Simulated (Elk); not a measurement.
# BN (Qingsongite): what the settings do to the optical spectrum

Settings are changed, step by step, from a base run on BN (Qingsongite).

Main program and level: Elk 11.2.3 (patched build); DFT, PBE, all-electron APW+lo, Dirac cores, scalar-relativistic bands, independent-particle optical response without local fields.

## (1) Starting point

The structure is cubic, space group F-43m (No. 216). The conventional cell has a = 3.615 Å, b = 3.615 Å, c = 3.615 Å, α = 90.00°, β = 90.00°, γ = 90.00°. Nearest to N lie 4 B at 1.57 Å. Nearest to B lie 4 N at 1.57 Å. Farther neighbours and most contacts between anions are not listed.

Structure file:

```cif
data_structure
_symmetry_space_group_name_H-M 'P 1'
_symmetry_Int_Tables_number 1
_cell_length_a 2.5562
_cell_length_b 2.5562
_cell_length_c 2.5562
_cell_angle_alpha 60.000
_cell_angle_beta 60.000
_cell_angle_gamma 60.000
_cell_volume 11.81
loop_
_atom_site_label
_atom_site_type_symbol
_atom_site_fract_x
_atom_site_fract_y
_atom_site_fract_z
_atom_site_occupancy
N1 N 0.75000 0.75000 0.75000 1
B2 B 0.00000 0.00000 0.00000 1
```

## (2) Ground state

The self-consistent density comes first; it also tells whether there is a gap, which decides the occupations and the need for a Drude term.

This step: DFT, PBE, all-electron APW+lo, Dirac cores, scalar-relativistic bands, ground state (Elk 11.2.3 (patched build)).

The input, elk.in:

```
tasks
  0
  120

xctype
  20

nempty
  12

lorbcnd
  .true.

rgkmax
  7.0

swidth
  0.0018375

maxscl
  100

epsengy
  1e-05

sppath
  './'

avec
  0.000000000000 3.415679970261 3.415679970261
  3.415679970261 0.000000000000 3.415679970261
  3.415679970261 3.415679970261 0.000000000000

atoms
  2
  'N.in'
  1
  0.750000000000 0.750000000000 0.750000000000   0.000 0.000 0.000
  'B.in'
  1
  0.000000000000 0.000000000000 0.000000000000   0.000 0.000 0.000

ngridk
  16 16 16
```

Command:

```
$ OMP_NUM_THREADS=4 elk
```

Numbers of over 12 decimals in the logs are rounded to 6 here.

The program printed:

```text
┌─────────────────────────┐
│ Elk code version 11.2.3 │
└─────────────────────────┘

All units are atomic (Hartree, Bohr, etc.)

┌─────────────────────────────────────────────────┐
│ Ground-state run starting from atomic densities │
└─────────────────────────────────────────────────┘

Lattice vectors :
   0.000000000       3.415679970       3.415679970
   3.415679970       0.000000000       3.415679970
   3.415679970       3.415679970       0.000000000

Reciprocal lattice vectors :
 -0.9197561484      0.9197561484      0.9197561484
[...]
interstitial                :    2.976232437
 muffin-tins (core leakage)
  species : 1 (N)
   atom 1                    :    5.707401335     (  0.7009216151E-05)
  species : 2 (B)
   atom 1                    :    3.316366227     (  0.7489151475E-03)
 total in muffin-tins        :    9.023767563
 total calculated charge     :    11.99913271
 total charge                :    12.00000000
 error                       :   0.8672908011E-03

┌──────────────────────────────┐
│ Self-consistent loop stopped │
└──────────────────────────────┘

Warning : core states of species 2 leak from the muffin-tin :   0.7489151475E-03

Wrote STATE.OUT
[key lines of the parts left out:]
total energy                :     -79.696900333506
```

It took 20 s on 4 threads of Intel Xeon 6975P-C (Granite Rapids), shared host; peak memory 0.16 GiB.

Read-outs, printed or worked out from the files:

```
total energy           : -79.70 Ha
Fermi energy           : 10.38 eV
DOS at the Fermi level : 2.00e-9 states/eV/cell
gap on the k-mesh      : 4.481 eV
direct gap on the mesh : 8.839 eV
```

There is a gap, 4.48 eV on this mesh (points off the mesh can give less), so no carriers' term is needed.

## (3) Independent particles

The spectrum is a sum over vertical transitions between filled and empty bands at the fixed density, so many empty bands are needed.

This step: DFT, PBE, all-electron APW+lo, Dirac cores, scalar-relativistic bands, independent-particle optical response without local fields (Elk 11.2.3 (patched build)).

Edit elk.in of step 2 so:

```diff
@@ -1,4 +1,6 @@
 tasks
-  0
-  120
+  121
+
+optcomp
+  1 1
 
@@ -17,9 +19,7 @@
 swidth
-  0.0018375
+  0.0055124
 
-maxscl
-  100
-
-epsengy
-  1e-05
+wplot
+  400 100 0
+  0.0 0.51449
```

Command:

```
$ OMP_NUM_THREADS=4 elk
```

The program printed:

```text
┌─────────────────────────────────┐
│ Elk code version 11.2.3 started │
└─────────────────────────────────┘

Info(readinput): the functional depends on the density's gradient
 muffin-tin radial points multiplied by    2.00000
 (not where nrmtscf is given)

┌────────────────────┐
│ Current task : 121 │
└────────────────────┘
Info(checkmt): changed muffin-tin radius of species 1 (N) from   1.8000 to   1.4540
Info(checkmt): changed muffin-tin radius of species 2 (B) from   1.8000 to   1.4540

Info(findsymcrys): atomic basis shift (lattice) :
  0.2500000000      0.2500000000      0.2500000000
See GEOMETRY.OUT for new atomic positions

Info(dielectric):
 dielectric tensor written to EPSILON_ij.OUT
 optical conductivity written to SIGMA_ij.OUT
 for components
  i = 1, j = 1

┌──────────────────┐
│ Elk code stopped │
└──────────────────┘
```

Wall time 2.2 s (4 threads); peak memory 0.03 GiB.

Numbers from this step:

* electronic dielectric constant ε∞, mean over x, y and z (by symmetry where fewer were run): 4.636
* main peak of Im epsilon, first axis: 11.96 eV

Values under the direct gap are tails of Lorentzian lines. Table of Im ε, E ∥ x by photon energy; read off at these points:

| photon energy (eV) | Im ε, E ∥ x |
| --- | --- |
| 0.0 | 0 |
| 0.5 | 0.00352 |
| 1.0 | 0.00712 |
| 1.5 | 0.0109 |
| 2.0 | 0.0149 |
| 2.5 | 0.0193 |
| 3.0 | 0.0242 |
| 3.5 | 0.0298 |
| 4.0 | 0.0363 |
| 4.5 | 0.0441 |
| 5.0 | 0.0537 |
| 5.5 | 0.0658 |
| 6.0 | 0.0816 |
| 6.5 | 0.103 |
| 7.0 | 0.134 |
| 7.5 | 0.183 |
| 8.0 | 0.272 |
| 8.5 | 0.504 |
| 9.0 | 2.02 |
| 9.5 | 4.25 |
| 10.0 | 7.35 |
| 10.5 | 8.17 |
| 11.0 | 9.06 |
| 11.5 | 11.8 |
| 12.0 | 15.5 |
| 12.5 | 12.4 |
| 13.0 | 8.93 |
| 13.5 | 6.46 |

The Im ε, E ∥ x has its highest peak at 12.0 eV. 

## (4) Scissors of 0.25 eV

The gap is opened by hand; the transitions move up and the static response falls.

Edit elk.in of step 3 so:

```diff
@@ -25,2 +25,5 @@
 
+scissor
+  0.009187
+
 sppath
```

Command:

```
$ OMP_NUM_THREADS=4 elk
```

The program printed:

```text
┌─────────────────────────────────┐
│ Elk code version 11.2.3 started │
└─────────────────────────────────┘

Info(readinput): the functional depends on the density's gradient
 muffin-tin radial points multiplied by    2.00000
 (not where nrmtscf is given)

┌────────────────────┐
│ Current task : 121 │
└────────────────────┘
Info(checkmt): changed muffin-tin radius of species 1 (N) from   1.8000 to   1.4540
Info(checkmt): changed muffin-tin radius of species 2 (B) from   1.8000 to   1.4540

Info(findsymcrys): atomic basis shift (lattice) :
  0.2500000000      0.2500000000      0.2500000000
See GEOMETRY.OUT for new atomic positions

Info(dielectric):
 dielectric tensor written to EPSILON_ij.OUT
 optical conductivity written to SIGMA_ij.OUT
 for components
  i = 1, j = 1

┌──────────────────┐
│ Elk code stopped │
└──────────────────┘
```

Elapsed: 2.2 s, on 4 threads; peak memory 0.03 GiB.

Numbers from this step:

* electronic dielectric constant ε∞, mean over x, y and z (by symmetry where fewer were run): 4.566
* main peak of Im epsilon, first axis: 12.21 eV

The runs together. The Im ε by photon energy; read off at these points:

| photon energy (eV) | base run | scissors of 0.25 eV |
| --- | --- | --- |
| 0.00 | 0 | 0 |
| 0.50 | 0.00352 | 0.00330 |
| 1.00 | 0.00712 | 0.00668 |
| 1.50 | 0.0109 | 0.0102 |
| 2.00 | 0.0149 | 0.0139 |
| 2.50 | 0.0193 | 0.0180 |
| 3.00 | 0.0242 | 0.0226 |
| 3.50 | 0.0298 | 0.0277 |
| 4.00 | 0.0363 | 0.0337 |
| 4.50 | 0.0441 | 0.0407 |
| 5.00 | 0.0537 | 0.0493 |
| 5.50 | 0.0658 | 0.0600 |
| 6.00 | 0.0816 | 0.0737 |
| 6.50 | 0.103 | 0.0919 |
| 7.00 | 0.134 | 0.118 |
| 7.50 | 0.183 | 0.156 |
| 8.00 | 0.272 | 0.220 |
| 8.50 | 0.504 | 0.354 |
| 9.00 | 2.02 | 0.908 |
| 9.50 | 4.25 | 2.87 |
| 10.00 | 7.35 | 6.14 |
| 10.50 | 8.17 | 7.97 |
| 11.00 | 9.06 | 9.13 |
| 11.50 | 11.8 | 11.6 |
| 12.00 | 15.5 | 14.0 |
| 12.22 | 14.0 | 15.6 |
| 12.50 | 12.4 | 14.1 |
| 13.00 | 8.93 | 10.2 |
| 13.50 | 6.46 | 7.53 |

ε∞ goes from 4.64 to 4.57 and the main peak goes from 12.0 to 12.2 eV, at about the same cost with the bands' step included (this step alone took 2.2 s, against 2.2 s).

## (5) Scissors of 0.5 eV

Edit elk.in of step 4 so:

```diff
@@ -26,3 +26,3 @@
 scissor
-  0.009187
+  0.018375
```

Command:

```
$ OMP_NUM_THREADS=4 elk
```

The program printed:

```text
┌─────────────────────────────────┐
│ Elk code version 11.2.3 started │
└─────────────────────────────────┘

Info(readinput): the functional depends on the density's gradient
 muffin-tin radial points multiplied by    2.00000
 (not where nrmtscf is given)

┌────────────────────┐
│ Current task : 121 │
└────────────────────┘
Info(checkmt): changed muffin-tin radius of species 1 (N) from   1.8000 to   1.4540
Info(checkmt): changed muffin-tin radius of species 2 (B) from   1.8000 to   1.4540

Info(findsymcrys): atomic basis shift (lattice) :
  0.2500000000      0.2500000000      0.2500000000
See GEOMETRY.OUT for new atomic positions

Info(dielectric):
 dielectric tensor written to EPSILON_ij.OUT
 optical conductivity written to SIGMA_ij.OUT
 for components
  i = 1, j = 1

┌──────────────────┐
│ Elk code stopped │
└──────────────────┘
```

Run time: 2.2 s. Hardware: 4 threads; peak memory 0.03 GiB; 8.7 s of CPU time.

Read-outs, printed or worked out from the files:

```
electronic dielectric constant ε∞, mean over x, y and z (by symmetry where fewer were run) : 4.500
main peak of Im epsilon, first axis                                                        : 12.46 eV
```

The runs together. Table of Im ε by photon energy; read off at these points:

| photon energy (eV) | base run | scissors of 0.5 eV |
| --- | --- | --- |
| 0.0 | 0 | 0 |
| 0.5 | 0.00352 | 0.00310 |
| 1.0 | 0.00712 | 0.00627 |
| 1.5 | 0.0109 | 0.00957 |
| 2.0 | 0.0149 | 0.0131 |
| 2.5 | 0.0193 | 0.0169 |
| 3.0 | 0.0242 | 0.0211 |
| 3.5 | 0.0298 | 0.0258 |
| 4.0 | 0.0363 | 0.0313 |
| 4.5 | 0.0441 | 0.0377 |
| 5.0 | 0.0537 | 0.0454 |
| 5.5 | 0.0658 | 0.0548 |
| 6.0 | 0.0816 | 0.0668 |
| 6.5 | 0.103 | 0.0826 |
| 7.0 | 0.134 | 0.104 |
| 7.5 | 0.183 | 0.135 |
| 8.0 | 0.272 | 0.184 |
| 8.5 | 0.504 | 0.273 |
| 9.0 | 2.02 | 0.505 |
| 9.5 | 4.25 | 2.02 |
| 10.0 | 7.35 | 4.25 |
| 10.5 | 8.17 | 7.36 |
| 11.0 | 9.06 | 8.17 |
| 11.5 | 11.8 | 9.06 |
| 12.0 | 15.5 | 11.8 |
| 12.5 | 12.4 | 15.5 |
| 13.0 | 8.93 | 12.4 |
| 13.5 | 6.46 | 8.93 |

ε∞ goes from 4.64 to 4.50 and the main peak goes from 12.0 to 12.5 eV, at about the same cost with the bands' step included (this step alone took 2.2 s, against 2.2 s).

## (6) Scissors of 0.75 eV

A scissors shift moves all empty bands up rigidly, as a cheap stand-in for the quasiparticle correction.

Edit elk.in of step 5 so:

```diff
@@ -26,3 +26,3 @@
 scissor
-  0.018375
+  0.027562
```

Command:

```
$ OMP_NUM_THREADS=4 elk
```

The program printed:

```text
┌─────────────────────────────────┐
│ Elk code version 11.2.3 started │
└─────────────────────────────────┘

Info(readinput): the functional depends on the density's gradient
 muffin-tin radial points multiplied by    2.00000
 (not where nrmtscf is given)

┌────────────────────┐
│ Current task : 121 │
└────────────────────┘
Info(checkmt): changed muffin-tin radius of species 1 (N) from   1.8000 to   1.4540
Info(checkmt): changed muffin-tin radius of species 2 (B) from   1.8000 to   1.4540

Info(findsymcrys): atomic basis shift (lattice) :
  0.2500000000      0.2500000000      0.2500000000
See GEOMETRY.OUT for new atomic positions

Info(dielectric):
 dielectric tensor written to EPSILON_ij.OUT
 optical conductivity written to SIGMA_ij.OUT
 for components
  i = 1, j = 1

┌──────────────────┐
│ Elk code stopped │
└──────────────────┘
```

Run time: 2.2 s. Hardware: 4 threads; peak memory 0.03 GiB.

Numbers from this step:

| Item | Value |
| --- | --- |
| electronic dielectric constant ε∞, mean over x, y and z (by symmetry where fewer were run) | 4.435 |
| main peak of Im epsilon, first axis | 12.71 eV |

The runs together. Table of Im ε by photon energy; read off at these points:

| photon energy (eV) | base run | scissors of 0.75 eV |
| --- | --- | --- |
| 0.00 | 0 | 0 |
| 0.50 | 0.00352 | 0.00292 |
| 1.00 | 0.00712 | 0.00590 |
| 1.50 | 0.0109 | 0.00900 |
| 2.00 | 0.0149 | 0.0123 |
| 2.50 | 0.0193 | 0.0158 |
| 3.00 | 0.0242 | 0.0197 |
| 3.50 | 0.0298 | 0.0241 |
| 4.00 | 0.0363 | 0.0291 |
| 4.50 | 0.0441 | 0.0350 |
| 5.00 | 0.0537 | 0.0419 |
| 5.50 | 0.0658 | 0.0504 |
| 6.00 | 0.0816 | 0.0609 |
| 6.50 | 0.103 | 0.0746 |
| 7.00 | 0.134 | 0.0928 |
| 7.50 | 0.183 | 0.118 |
| 8.00 | 0.272 | 0.157 |
| 8.50 | 0.504 | 0.221 |
| 9.00 | 2.02 | 0.355 |
| 9.50 | 4.25 | 0.910 |
| 10.00 | 7.35 | 2.87 |
| 10.50 | 8.17 | 6.14 |
| 11.00 | 9.06 | 7.97 |
| 11.50 | 11.8 | 9.13 |
| 12.00 | 15.5 | 11.6 |
| 12.50 | 12.4 | 14.0 |
| 12.70 | 10.4 | 15.6 |
| 13.00 | 8.93 | 14.1 |
| 13.50 | 6.46 | 10.2 |

ε∞ goes from 4.64 to 4.44 and the main peak goes from 12.0 to 12.7 eV, at about the same cost with the bands' step included (this step alone took 2.2 s, against 2.2 s).

## (7) Scissors of 1 eV

Edit elk.in of step 6 so:

```diff
@@ -26,3 +26,3 @@
 scissor
-  0.027562
+  0.036749
```

Command:

```
$ OMP_NUM_THREADS=4 elk
```

The program printed:

```text
┌─────────────────────────────────┐
│ Elk code version 11.2.3 started │
└─────────────────────────────────┘

Info(readinput): the functional depends on the density's gradient
 muffin-tin radial points multiplied by    2.00000
 (not where nrmtscf is given)

┌────────────────────┐
│ Current task : 121 │
└────────────────────┘
Info(checkmt): changed muffin-tin radius of species 1 (N) from   1.8000 to   1.4540
Info(checkmt): changed muffin-tin radius of species 2 (B) from   1.8000 to   1.4540

Info(findsymcrys): atomic basis shift (lattice) :
  0.2500000000      0.2500000000      0.2500000000
See GEOMETRY.OUT for new atomic positions

Info(dielectric):
 dielectric tensor written to EPSILON_ij.OUT
 optical conductivity written to SIGMA_ij.OUT
 for components
  i = 1, j = 1

┌──────────────────┐
│ Elk code stopped │
└──────────────────┘
```

It took 2.2 s on 4 threads; peak memory 0.03 GiB; 8.7 s of CPU time.

Read-outs, printed or worked out from the files:

```
electronic dielectric constant ε∞, mean over x, y and z (by symmetry where fewer were run) : 4.373
main peak of Im epsilon, first axis                                                        : 12.96 eV
```

The runs together. The Im ε by photon energy; read off at these points:

| photon energy (eV) | base run | scissors of 1 eV |
| --- | --- | --- |
| 0.0 | 0 | 0 |
| 0.5 | 0.00352 | 0.00275 |
| 1.0 | 0.00712 | 0.00556 |
| 1.5 | 0.0109 | 0.00847 |
| 2.0 | 0.0149 | 0.0116 |
| 2.5 | 0.0193 | 0.0149 |
| 3.0 | 0.0242 | 0.0185 |
| 3.5 | 0.0298 | 0.0226 |
| 4.0 | 0.0363 | 0.0272 |
| 4.5 | 0.0441 | 0.0325 |
| 5.0 | 0.0537 | 0.0388 |
| 5.5 | 0.0658 | 0.0464 |
| 6.0 | 0.0816 | 0.0558 |
| 6.5 | 0.103 | 0.0677 |
| 7.0 | 0.134 | 0.0834 |
| 7.5 | 0.183 | 0.105 |
| 8.0 | 0.272 | 0.136 |
| 8.5 | 0.504 | 0.185 |
| 9.0 | 2.02 | 0.274 |
| 9.5 | 4.25 | 0.506 |
| 10.0 | 7.35 | 2.02 |
| 10.5 | 8.17 | 4.24 |
| 11.0 | 9.06 | 7.35 |
| 11.5 | 11.8 | 8.17 |
| 12.0 | 15.5 | 9.06 |
| 12.5 | 12.4 | 11.8 |
| 13.0 | 8.93 | 15.5 |
| 13.5 | 6.46 | 12.4 |

ε∞ goes from 4.64 to 4.37 and the main peak goes from 12.0 to 13.0 eV, at about the same cost with the bands' step included (this step alone took 2.2 s, against 2.2 s).

## (8) Scissors of 1.5 eV

Edit elk.in of step 7 so:

```diff
@@ -26,3 +26,3 @@
 scissor
-  0.036749
+  0.055124
```

Command:

```
$ OMP_NUM_THREADS=4 elk
```

The program printed:

```text
┌─────────────────────────────────┐
│ Elk code version 11.2.3 started │
└─────────────────────────────────┘

Info(readinput): the functional depends on the density's gradient
 muffin-tin radial points multiplied by    2.00000
 (not where nrmtscf is given)

┌────────────────────┐
│ Current task : 121 │
└────────────────────┘
Info(checkmt): changed muffin-tin radius of species 1 (N) from   1.8000 to   1.4540
Info(checkmt): changed muffin-tin radius of species 2 (B) from   1.8000 to   1.4540

Info(findsymcrys): atomic basis shift (lattice) :
  0.2500000000      0.2500000000      0.2500000000
See GEOMETRY.OUT for new atomic positions

Info(dielectric):
 dielectric tensor written to EPSILON_ij.OUT
 optical conductivity written to SIGMA_ij.OUT
 for components
  i = 1, j = 1

┌──────────────────┐
│ Elk code stopped │
└──────────────────┘
```

The job ended after 2.2 s (4 threads; peak memory 0.03 GiB).

Numbers from this step:

| Quantity | Value |
| --- | --- |
| electronic dielectric constant ε∞, mean over x, y and z (by symmetry where fewer were run) | 4.257 |

The Im ε has structure finer than the step of the table below, so its rows give means over 0.5 eV, whole bins alone (the curve runs from 0 to 14.0 eV). Peaks (eV: height): base run 11.97: 15.6; scissors of 1.5 eV 13.44: 15.6.

The runs together. Table of Im ε by photon energy; means over each step:

| photon energy (eV) | base run | scissors of 1.5 eV |
| --- | --- | --- |
| 0.5 | 0.00352 | 0.00246 |
| 1.0 | 0.00712 | 0.00496 |
| 1.5 | 0.0109 | 0.00754 |
| 2.0 | 0.0149 | 0.0103 |
| 2.5 | 0.0193 | 0.0132 |
| 3.0 | 0.0242 | 0.0164 |
| 3.5 | 0.0298 | 0.0199 |
| 4.0 | 0.0364 | 0.0238 |
| 4.5 | 0.0442 | 0.0283 |
| 5.0 | 0.0538 | 0.0336 |
| 5.5 | 0.0660 | 0.0398 |
| 6.0 | 0.0818 | 0.0474 |
| 6.5 | 0.104 | 0.0567 |
| 7.0 | 0.135 | 0.0686 |
| 7.5 | 0.185 | 0.0843 |
| 8.0 | 0.277 | 0.106 |
| 8.5 | 0.543 | 0.137 |
| 9.0 | 1.97 | 0.187 |
| 9.5 | 4.49 | 0.279 |
| 10.0 | 7.10 | 0.545 |
| 10.5 | 8.31 | 1.97 |
| 11.0 | 9.57 | 4.49 |
| 11.5 | 12.3 | 7.10 |
| 12.0 | 14.8 | 8.31 |
| 12.5 | 12.4 | 9.57 |
| 13.0 | 8.91 | 12.3 |
| 13.5 | 6.36 | 14.8 |

ε∞ goes from 4.64 to 4.26, at about the same cost with the bands' step included (this step alone took 2.2 s, against 2.2 s).

## (9) Scissors of 2 eV

Edit elk.in of step 8 so:

```diff
@@ -26,3 +26,3 @@
 scissor
-  0.055124
+  0.073499
```

Command:

```
$ OMP_NUM_THREADS=4 elk
```

The program printed:

```text
┌─────────────────────────────────┐
│ Elk code version 11.2.3 started │
└─────────────────────────────────┘

Info(readinput): the functional depends on the density's gradient
 muffin-tin radial points multiplied by    2.00000
 (not where nrmtscf is given)

┌────────────────────┐
│ Current task : 121 │
└────────────────────┘
Info(checkmt): changed muffin-tin radius of species 1 (N) from   1.8000 to   1.4540
Info(checkmt): changed muffin-tin radius of species 2 (B) from   1.8000 to   1.4540

Info(findsymcrys): atomic basis shift (lattice) :
  0.2500000000      0.2500000000      0.2500000000
See GEOMETRY.OUT for new atomic positions

Info(dielectric):
 dielectric tensor written to EPSILON_ij.OUT
 optical conductivity written to SIGMA_ij.OUT
 for components
  i = 1, j = 1

┌──────────────────┐
│ Elk code stopped │
└──────────────────┘
```

It took 2.2 s on 4 threads; peak memory 0.03 GiB.

Numbers from this step:

| Property | Result |
| --- | --- |
| electronic dielectric constant ε∞, mean over x, y and z (by symmetry where fewer were run) | 4.148 |

The runs together. The Im ε by photon energy; read off at these points:

| photon energy (eV) | base run | scissors of 2 eV |
| --- | --- | --- |
| 0.0 | 0 | 0 |
| 0.5 | 0.00352 | 0.00220 |
| 1.0 | 0.00712 | 0.00443 |
| 1.5 | 0.0109 | 0.00674 |
| 2.0 | 0.0149 | 0.00916 |
| 2.5 | 0.0193 | 0.0117 |
| 3.0 | 0.0242 | 0.0145 |
| 3.5 | 0.0298 | 0.0176 |
| 4.0 | 0.0363 | 0.0210 |
| 4.5 | 0.0441 | 0.0248 |
| 5.0 | 0.0537 | 0.0292 |
| 5.5 | 0.0658 | 0.0344 |
| 6.0 | 0.0816 | 0.0406 |
| 6.5 | 0.103 | 0.0481 |
| 7.0 | 0.134 | 0.0573 |
| 7.5 | 0.183 | 0.0691 |
| 8.0 | 0.272 | 0.0847 |
| 8.5 | 0.504 | 0.106 |
| 9.0 | 2.02 | 0.137 |
| 9.5 | 4.25 | 0.186 |
| 10.0 | 7.35 | 0.275 |
| 10.5 | 8.17 | 0.506 |
| 11.0 | 9.06 | 2.02 |
| 11.5 | 11.8 | 4.25 |
| 12.0 | 15.5 | 7.36 |
| 12.5 | 12.4 | 8.17 |
| 13.0 | 8.93 | 9.06 |
| 13.5 | 6.46 | 11.8 |

ε∞ goes from 4.64 to 4.15, at about the same cost with the bands' step included (this step alone took 2.2 s, against 2.2 s).

[end of part 1 of 2]

[Machine, clock and banner lines and Python warnings are left out of the logs.]

[Logs are printed without paths, hosts, clocks, repeated set-up lines and the standing remarks that a program may print on its own settings, such as how far it seeks lower states.]

[Hosts, paths, dates, database ids (printed as entryN), source tags and the programs' standing remarks are cut or masked in the printed files.]
